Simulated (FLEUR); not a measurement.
# Collinear magnetic orders of VClO with FLEUR, part 3 of 3

A self-consistent run ends on one state, which hangs on the start. Several orders of VClO are started in FLEUR and their energies compared.

FLEUR MaX-R8.1; PBE with U = 3.2 eV on V d; all-electron FLAPW, Dirac cores, scalar-relativistic bands.

So far, largest spin moment in the muffin-tin sphere (μB): step 2 (start 1: ferro ++) 1.86; step 3 (run 2 (antiferro +-)) 1.83; step 4 (run 3 (antiferro q=(0,1/2,0) +-+-)) 1.85.

## Step 5: Run 4 (antiferro q=(1/2,0,0) +-+-)

An opposed order shows whether neighbours prefer unlike signs.

This order needs a doubled cell of 12 atoms. The mesh is halved along the doubled vector, so that both cells sample the same points. The k list default-1 (kpts.xml, not shown) is a Γ-centred 4×6×4 mesh.

inp.xml reads:

```
<?xml version="1.0" encoding="UTF-8" standalone="no"?>
<fleurInput fleurInputVersion="0.39">
   <comment>
      VClO
   </comment>
   <calculationSetup>
      <cutoffs Kmax="4.4" Gmax="13.2" GmaxXC="13.2" numbands="0"/>
      <scfLoop itmax="120" minDistance="0.0001" maxIterBroyd="15" imix="Anderson" alpha="0.05" precondParam="0.0" spinf="2.0" sdNocoIR="T"/>
      <coreElectrons ctail="T" frcor="F" kcrel="0" coretail_lmax="0"/>
      <xcFunctional name="pbe" relativisticCorrections="F"/>
      <magnetism jspins="2"/>
      <soc l_soc="F" theta="0.0" phi="0.0" spav="F"/>
      <expertModes spex="0" secvar="F"/>
      <geometryOptimization l_f="F" forcealpha="1.0" forcemix="BFGS" epsdisp="0.00001" epsforce="0.00001"/>
      <ldaU l_linMix="F" mixParam="0.05" spinf="1.0"/>
   </calculationSetup>
   <cell>
      <bzIntegration valenceElectrons="104.0" mode="hist" fermiSmearingEnergy="0.00183747">
         <kPointListSelection listName="default-1"/>
         <xi:include xmlns:xi="http://www.w3.org/2001/XInclude" href="kpts.xml"> </xi:include>
      </bzIntegration>
      <xi:include xmlns:xi="http://www.w3.org/2001/XInclude" href="sym.xml"> </xi:include>
      <bulkLattice scale="1.0">
         <bravaisMatrix>
            <row-1>   12.4721924223599991     0.0000000000000000     0.0000000000000000</row-1>
            <row-2>    0.0000000000000000     7.1431647509879994     0.0000000000000000</row-2>
            <row-3>    0.0000000000000000     0.0000000000000000    14.9477336455860002</row-3>
         </bravaisMatrix>
      </bulkLattice>
   </cell>
   <atomSpecies>
      <species name="Vanadium (2.002" element="V" atomicNumber="23">
         <mtSphere radius="2.32" gridPoints="767" logIncrement="0.016"/>
         <atomicCutoffs lmax="8" lnonsphr="6"/>
         <electronConfig flipSpins="F">
            <coreConfig>(1s1/2) (2s1/2) (2p1/2) (2p3/2)</coreConfig>
            <valenceConfig>(3s1/2) (3p1/2) (3p3/2) (4s1/2) (3d3/2) (3d5/2)</valenceConfig>
            <stateOccupation state="(3d3/2)" spinUp="0.701" spinDown="0.499"/>
            <stateOccupation state="(3d5/2)" spinUp="1.8" spinDown="0.0"/>
         </electronConfig>
         <energyParameters s="4" p="4" d="3" f="4"/>
         <ldaU l="2" U="3.2" J="0.0" l_amf="F"/>
         <lo type="SCLO" l="0" n="3" eDeriv="0"/>
         <lo type="SCLO" l="1" n="3" eDeriv="0"/>
      </species>
      <species name="Vanadium (-2.002" element="V" atomicNumber="23">
         <mtSphere radius="2.32" gridPoints="767" logIncrement="0.016"/>
         <atomicCutoffs lmax="8" lnonsphr="6"/>
         <electronConfig flipSpins="F">
            <coreConfig>(1s1/2) (2s1/2) (2p1/2) (2p3/2)</coreConfig>
            <valenceConfig>(3s1/2) (3p1/2) (3p3/2) (4s1/2) (3d3/2) (3d5/2)</valenceConfig>
            <stateOccupation state="(3d3/2)" spinUp="0.499" spinDown="0.701"/>
            <stateOccupation state="(3d5/2)" spinUp="0.0" spinDown="1.8"/>
         </electronConfig>
         <energyParameters s="4" p="4" d="3" f="4"/>
         <ldaU l="2" U="3.2" J="0.0" l_amf="F"/>
         <lo type="SCLO" l="0" n="3" eDeriv="0"/>
         <lo type="SCLO" l="1" n="3" eDeriv="0"/>
      </species>
      <species name="Chlorine (Cl)" element="Cl" atomicNumber="17">
         <mtSphere radius="2.03" gridPoints="671" logIncrement="0.017"/>
         <atomicCutoffs lmax="8" lnonsphr="6"/>
         <electronConfig flipSpins="F">
            <coreConfig>(1s1/2) (2s1/2) (2p1/2) (2p3/2)</coreConfig>
            <valenceConfig>(3s1/2) (3p1/2) (3p3/2)</valenceConfig>
            <stateOccupation state="(3p1/2)" spinUp="0.833333" spinDown="0.833333"/>
            <stateOccupation state="(3p3/2)" spinUp="1.666667" spinDown="1.666667"/>
         </electronConfig>
         <energyParameters s="3" p="3" d="3" f="4"/>
      </species>
      <species name="Oxygen (O)" element="O" atomicNumber="8">
         <mtSphere radius="1.31" gridPoints="433" logIncrement="0.024"/>
         <atomicCutoffs lmax="6" lnonsphr="4"/>
         <electronConfig flipSpins="F">
            <coreConfig>(1s1/2)</coreConfig>
            <valenceConfig>(2s1/2) (2p1/2) (2p3/2)</valenceConfig>
            <stateOccupation state="(2p1/2)" spinUp="0.666667" spinDown="0.666667"/>
            <stateOccupation state="(2p3/2)" spinUp="1.333333" spinDown="1.333333"/>
         </electronConfig>
         <energyParameters s="2" p="2" d="3" f="4"/>
      </species>
   </atomSpecies>
   <atomGroups>
      <atomGroup species="Vanadium (2.002">
         <relPos label="                   1">-1.000/8.000 1.000/4.000 .1148000000</relPos>
         <relPos label="                   3">1.000/8.000 -1.000/4.000 -.1148000000</relPos>
         <force calculate="T" relaxXYZ="TTT"/>
      </atomGroup>
      <atomGroup species="Vanadium (-2.002">
         <relPos label="                   2">3.000/8.000 1.000/4.000 .1148000000</relPos>
         <relPos label="                   4">-3.000/8.000 -1.000/4.000 -.1148000000</relPos>
         <force calculate="T" relaxXYZ="TTT"/>
      </atomGroup>
      <atomGroup species="Chlorine (Cl)">
         <relPos label="                   5">1.000/8.000 1.000/4.000 .3279000000</relPos>
         <relPos label="                   7">-1.000/8.000 -1.000/4.000 -.3279000000</relPos>
         <force calculate="T" relaxXYZ="TTT"/>
      </atomGroup>
      <atomGroup species="Chlorine (Cl)">
         <relPos label="                   6">-3.000/8.000 1.000/4.000 .3279000000</relPos>
         <relPos label="                   8">3.000/8.000 -1.000/4.000 -.3279000000</relPos>
         <force calculate="T" relaxXYZ="TTT"/>
      </atomGroup>
      <atomGroup species="Oxygen (O)">
         <relPos label="                   9">1.000/8.000 1.000/4.000 -.0458000000</relPos>
         <relPos label="                  11">-1.000/8.000 -1.000/4.000 .0458000000</relPos>
         <force calculate="T" relaxXYZ="TTT"/>
      </atomGroup>
      <atomGroup species="Oxygen (O)">
         <relPos label="                  10">-3.000/8.000 1.000/4.000 -.0458000000</relPos>
         <relPos label="                  12">3.000/8.000 -1.000/4.000 .0458000000</relPos>
         <force calculate="T" relaxXYZ="TTT"/>
      </atomGroup>
   </atomGroups>
   <output dos="F" band="F" slice="F">
      <bandDOS minEnergy="-.5*Htr" maxEnergy="0.5*Htr" sigma="0.015" storeEVData="T"/>
      <plotting iplot="0" polar="F">
         <plot TwoD="T" vec1="  1.0  0.0  0.0" vec2="  0.0  1.0  0.0" vec3="  0.0  0.0  1.0" zero="  0.0  0.0  0.0" file="plot"/>
      </plotting>
      <moessbauerParams electricFieldGradient="F" isomerShift="F" coreHyperfine="F" valenceHyperfine="F"/>
   </output>
</fleurInput>
```

crystal.txt reads:

```
VClO
&input film=F cartesian=F /
6.60000000000  0.00000000000  0.00000000000
0.00000000000  3.78000000000  0.00000000000
0.00000000000  0.00000000000  7.91000000000
1.8897261246
1.0 1.0 1.0

12
23 0.00000000000  0.50000000000  0.11480000000 : 2.002
23 0.50000000000  0.50000000000  0.11480000000 : -2.002
23 0.25000000000  0.00000000000  0.88520000000 : 2.002
23 0.75000000000  0.00000000000  0.88520000000 : -2.002
17 0.25000000000  0.50000000000  0.32790000000
17 0.75000000000  0.50000000000  0.32790000000
17 0.00000000000  0.00000000000  0.67210000000
17 0.50000000000  0.00000000000  0.67210000000
8 0.25000000000  0.50000000000  0.95420000000
8 0.75000000000  0.50000000000  0.95420000000
8 0.00000000000  0.00000000000  0.04580000000
8 0.50000000000  0.00000000000  0.04580000000

&kpt div1=4 div2=6 div3=4 gamma=T /
```

Launch:

```sh
OMP_NUM_THREADS=1 inpgen -f crystal.txt > inpgen.log  # inp.xml is then edited as shown
OMP_NUM_THREADS=1 mpirun -n 4 fleur_MPI > fleur.log
```

Output:

```text
[banner, memory and clock lines left out]
Welcome to FLEUR        (www.flapw.de)
      MaX-Release 8.1          (www.max-centre.eu)

 ========== k-point set info ==========
 Selected k-point list: default-1
 k-point list type: mesh
 4 x 6 x 4
 Number of k points: 40

 [... set-up left out ...]
 no density matrix found ... skipping LDA+U
 Reset of history
 Iteration:     1   Distance:      19.16770176 me/bohr^3
 Iteration:     2   Distance:      19.82382711 me/bohr^3
 Iteration:     3   Distance:      17.57583197 me/bohr^3
 Iteration:     4   Distance:      10.84166326 me/bohr^3
[...]
[... left out ...]
            <freeEnergy value="-5944.4719721320"/>
            <extrapolationTo0K value="-5944.4719721320"/>
         </totalEnergy>
         [... left out ...]
         <ldaUDensityMatrixConvergence>
            <distance spin="1" distance="0.002740"/>
            <distance spin="2" distance="0.002740"/>
         </ldaUDensityMatrixConvergence>
         <densityConvergence units="me/bohr^3">
            <chargeDensity spin="1" distance="0.0084613257"/>
            <chargeDensity spin="2" distance="0.0084613284"/>
            <overallChargeDensity distance="0.0130815566"/>
            <spinDensity distance="0.0107354133"/>
         </densityConvergence>
      </iteration>
```

Run time: 36 min. Hardware: 4 MPI ranks of Arm Neoverse V2, shared host; peak memory 1.1 GiB.

The run was cut off at its time limit.

After 34 cycles the density distance stands at 0.013 me/bohr³, still falling.

## Step 6: Start 5: no spin polarisation

A spinless run shows what the cell costs with no moments; under a U that can hold a penalty on part-filled orbitals beside the lost exchange.

The k list default-1 (kpts.xml, not shown) is a Γ-centred 8×6×4 mesh.

inp.xml reads:

```
<?xml version="1.0" encoding="UTF-8" standalone="no"?>
<fleurInput fleurInputVersion="0.39">
   <comment>
      VClO
   </comment>
   <calculationSetup>
      <cutoffs Kmax="4.4" Gmax="13.2" GmaxXC="13.2" numbands="0"/>
      <scfLoop itmax="120" minDistance="0.0001" maxIterBroyd="15" imix="Anderson" alpha="0.05" precondParam="0.0" spinf="2.0" sdNocoIR="T"/>
      <coreElectrons ctail="T" frcor="F" kcrel="0" coretail_lmax="0"/>
      <xcFunctional name="pbe" relativisticCorrections="F"/>
      <magnetism jspins="1"/>
      <soc l_soc="F" theta="0.0" phi="0.0" spav="F"/>
      <expertModes spex="0" secvar="F"/>
      <geometryOptimization l_f="F" forcealpha="1.0" forcemix="BFGS" epsdisp="0.00001" epsforce="0.00001"/>
      <ldaU l_linMix="F" mixParam="0.05" spinf="1.0"/>
   </calculationSetup>
   <cell>
      <bzIntegration valenceElectrons="52.0" mode="hist" fermiSmearingEnergy="0.00183747">
         <kPointListSelection listName="default-1"/>
         <xi:include xmlns:xi="http://www.w3.org/2001/XInclude" href="kpts.xml"> </xi:include>
      </bzIntegration>
      <xi:include xmlns:xi="http://www.w3.org/2001/XInclude" href="sym.xml"> </xi:include>
      <bulkLattice scale="1.0">
         <bravaisMatrix>
            <row-1>    6.2360962111799996     0.0000000000000000     0.0000000000000000</row-1>
            <row-2>    0.0000000000000000     7.1431647509879994     0.0000000000000000</row-2>
            <row-3>    0.0000000000000000     0.0000000000000000    14.9477336455860002</row-3>
         </bravaisMatrix>
      </bulkLattice>
   </cell>
   <atomSpecies>
      <species name="Vanadium (V)" element="V" atomicNumber="23">
         <mtSphere radius="2.32" gridPoints="767" logIncrement="0.016"/>
         <atomicCutoffs lmax="8" lnonsphr="6"/>
         <electronConfig flipSpins="F">
            <coreConfig>(1s1/2) (2s1/2) (2p1/2) (2p3/2)</coreConfig>
            <valenceConfig>(3s1/2) (3p1/2) (3p3/2) (4s1/2) (3d3/2) (3d5/2)</valenceConfig>
            <stateOccupation state="(3d3/2)" spinUp="0.600000" spinDown="0.600000"/>
            <stateOccupation state="(3d5/2)" spinUp="0.900000" spinDown="0.900000"/>
         </electronConfig>
         <energyParameters s="4" p="4" d="3" f="4"/>
         <ldaU l="2" U="3.2" J="0.0" l_amf="F"/>
         <lo type="SCLO" l="0" n="3" eDeriv="0"/>
         <lo type="SCLO" l="1" n="3" eDeriv="0"/>
      </species>
      <species name="Chlorine (Cl)" element="Cl" atomicNumber="17">
         <mtSphere radius="2.03" gridPoints="671" logIncrement="0.017"/>
         <atomicCutoffs lmax="8" lnonsphr="6"/>
         <electronConfig flipSpins="F">
            <coreConfig>(1s1/2) (2s1/2) (2p1/2) (2p3/2)</coreConfig>
            <valenceConfig>(3s1/2) (3p1/2) (3p3/2)</valenceConfig>
            <stateOccupation state="(3p1/2)" spinUp="0.833333" spinDown="0.833333"/>
            <stateOccupation state="(3p3/2)" spinUp="1.666667" spinDown="1.666667"/>
         </electronConfig>
         <energyParameters s="3" p="3" d="3" f="4"/>
      </species>
      <species name="Oxygen (O)" element="O" atomicNumber="8">
         <mtSphere radius="1.31" gridPoints="433" logIncrement="0.024"/>
         <atomicCutoffs lmax="6" lnonsphr="4"/>
         <electronConfig flipSpins="F">
            <coreConfig>(1s1/2)</coreConfig>
            <valenceConfig>(2s1/2) (2p1/2) (2p3/2)</valenceConfig>
            <stateOccupation state="(2p1/2)" spinUp="0.666667" spinDown="0.666667"/>
            <stateOccupation state="(2p3/2)" spinUp="1.333333" spinDown="1.333333"/>
         </electronConfig>
         <energyParameters s="2" p="2" d="3" f="4"/>
      </species>
   </atomSpecies>
   <atomGroups>
      <atomGroup species="Vanadium (V)">
         <relPos label="                   1">-1.000/4.000 1.000/4.000 .1148000000</relPos>
         <relPos label="                   2">1.000/4.000 -1.000/4.000 -.1148000000</relPos>
         <force calculate="T" relaxXYZ="TTT"/>
      </atomGroup>
      <atomGroup species="Chlorine (Cl)">
         <relPos label="                   3">1.000/4.000 1.000/4.000 .3279000000</relPos>
         <relPos label="                   4">-1.000/4.000 -1.000/4.000 -.3279000000</relPos>
         <force calculate="T" relaxXYZ="TTT"/>
      </atomGroup>
      <atomGroup species="Oxygen (O)">
         <relPos label="                   5">1.000/4.000 1.000/4.000 -.0458000000</relPos>
         <relPos label="                   6">-1.000/4.000 -1.000/4.000 .0458000000</relPos>
         <force calculate="T" relaxXYZ="TTT"/>
      </atomGroup>
   </atomGroups>
   <output dos="F" band="F" slice="F">
      <bandDOS minEnergy="-.5*Htr" maxEnergy="0.5*Htr" sigma="0.015" storeEVData="T"/>
      <plotting iplot="0" polar="F">
         <plot TwoD="T" vec1="  1.0  0.0  0.0" vec2="  0.0  1.0  0.0" vec3="  0.0  0.0  1.0" zero="  0.0  0.0  0.0" file="plot"/>
      </plotting>
      <moessbauerParams electricFieldGradient="F" isomerShift="F" coreHyperfine="F" valenceHyperfine="F"/>
   </output>
</fleurInput>
```

crystal.txt reads:

```
VClO
&input film=F cartesian=F /
3.30000000000  0.00000000000  0.00000000000
0.00000000000  3.78000000000  0.00000000000
0.00000000000  0.00000000000  7.91000000000
1.8897261246
1.0 1.0 1.0

6
23 0.00000000000  0.50000000000  0.11480000000
23 0.50000000000  0.00000000000  0.88520000000
17 0.50000000000  0.50000000000  0.32790000000
17 0.00000000000  0.00000000000  0.67210000000
8 0.50000000000  0.50000000000  0.95420000000
8 0.00000000000  0.00000000000  0.04580000000

&kpt div1=8 div2=6 div3=4 gamma=T /
```

Output:

```text
[banner, memory and clock lines left out]
Welcome to FLEUR        (www.flapw.de)
      MaX-Release 8.1          (www.max-centre.eu)

 ========== k-point set info ==========
 Selected k-point list: default-1
 k-point list type: mesh
 8 x 6 x 4
 Number of k points: 60

 [... set-up left out ...]
 no density matrix found ... skipping LDA+U
 Reset of history
 Iteration:     1   Distance:      19.22109831 me/bohr^3
 Iteration:     2   Distance:      19.22713556 me/bohr^3
 Iteration:     3   Distance:      16.66412997 me/bohr^3
 Iteration:     4   Distance:       9.98746696 me/bohr^3
[...]
<sumOfEigenvalues value="    -1708.6896505595">
               <coreElectrons value="-1682.9474001193"/>
               <valenceElectrons value="-25.7422504402"/>
            </sumOfEigenvalues>
         [... left out ...]
            <freeEnergy value="-2972.1033751235"/>
            <extrapolationTo0K value="-2972.1017433186"/>
         </totalEnergy>
         [... left out ...]
         <ldaUDensityMatrixConvergence>
            <distance spin="1" distance="0.268235"/>
         </ldaUDensityMatrixConvergence>
         <densityConvergence units="me/bohr^3">
            <chargeDensity spin="1" distance="1.4768343842"/>
         </densityConvergence>
      </iteration>
```

It took 13 min on 4 MPI ranks; peak memory 0.38 GiB.

The run stopped without converging, so none of its numbers is a property of the system.

After 120 cycles the density distance stands at 1.5 me/bohr³, above the threshold of 0.0001.

## Step 7: Energies of the orders

Free energies are divided by the number of seeded atoms, so that cells of unlike size compare. Wavevectors q in the names are fractions of the primitive cell's reciprocal vectors.

Orders:

| start | final state | typed order kept | energy over the lowest (meV a seeded atom) | largest sphere moment (μB) | net moment (μB a primitive cell) | mesh matched | CPU time (s) |
| --- | --- | --- | --- | --- | --- | --- | --- |
| ferro ++ | ferromagnetic | yes | 8.082 | 1.864 | 4 | yes | 1033 |
| antiferro +- | antiferromagnetic | yes | 17.55 | 1.831 | 0 | yes | 2886 |
| antiferro q=(0,1/2,0) +-+- | antiferromagnetic | yes | 0 | 1.851 | 0 | yes | 8301 |

## Step 8: Outcome

| Quantity | Value |
| --- | --- |
| lowest state found | antiferromagnetic (typed antiferro q=(0,1/2,0) +-+-) |
| largest site spin moment | 1.85 μB |
| next finished state | ferromagnetic, 8.08 meV a seeded atom higher |

**Reading.** The lowest state found is antiferromagnetic, reached from the start antiferro q=(0,1/2,0) +-+-, with moments up to 1.85 μB. The next finished state costs 8.1 meV a seeded atom. 2 starts gave no converged result and are missing from the ranking; a lower order may hide there. This is the lowest of 3 finished starts, no proof of the ground state.

[Logs and program files are shortened in this print: banners, set-up blocks, solver, clock and traceback lines can be left out without a mark of their own.]

[Logs are printed without paths, hosts, clocks, repeated set-up lines and the standing remarks that a program may print on its own settings, such as how far it seeks lower states.]

[Hosts, paths, dates, database ids (printed as entryN), source tags and the programs' standing remarks are cut or masked in the printed files.]

[Where a cell is said to come from a database of computed structures, the database is the Materials Project.]
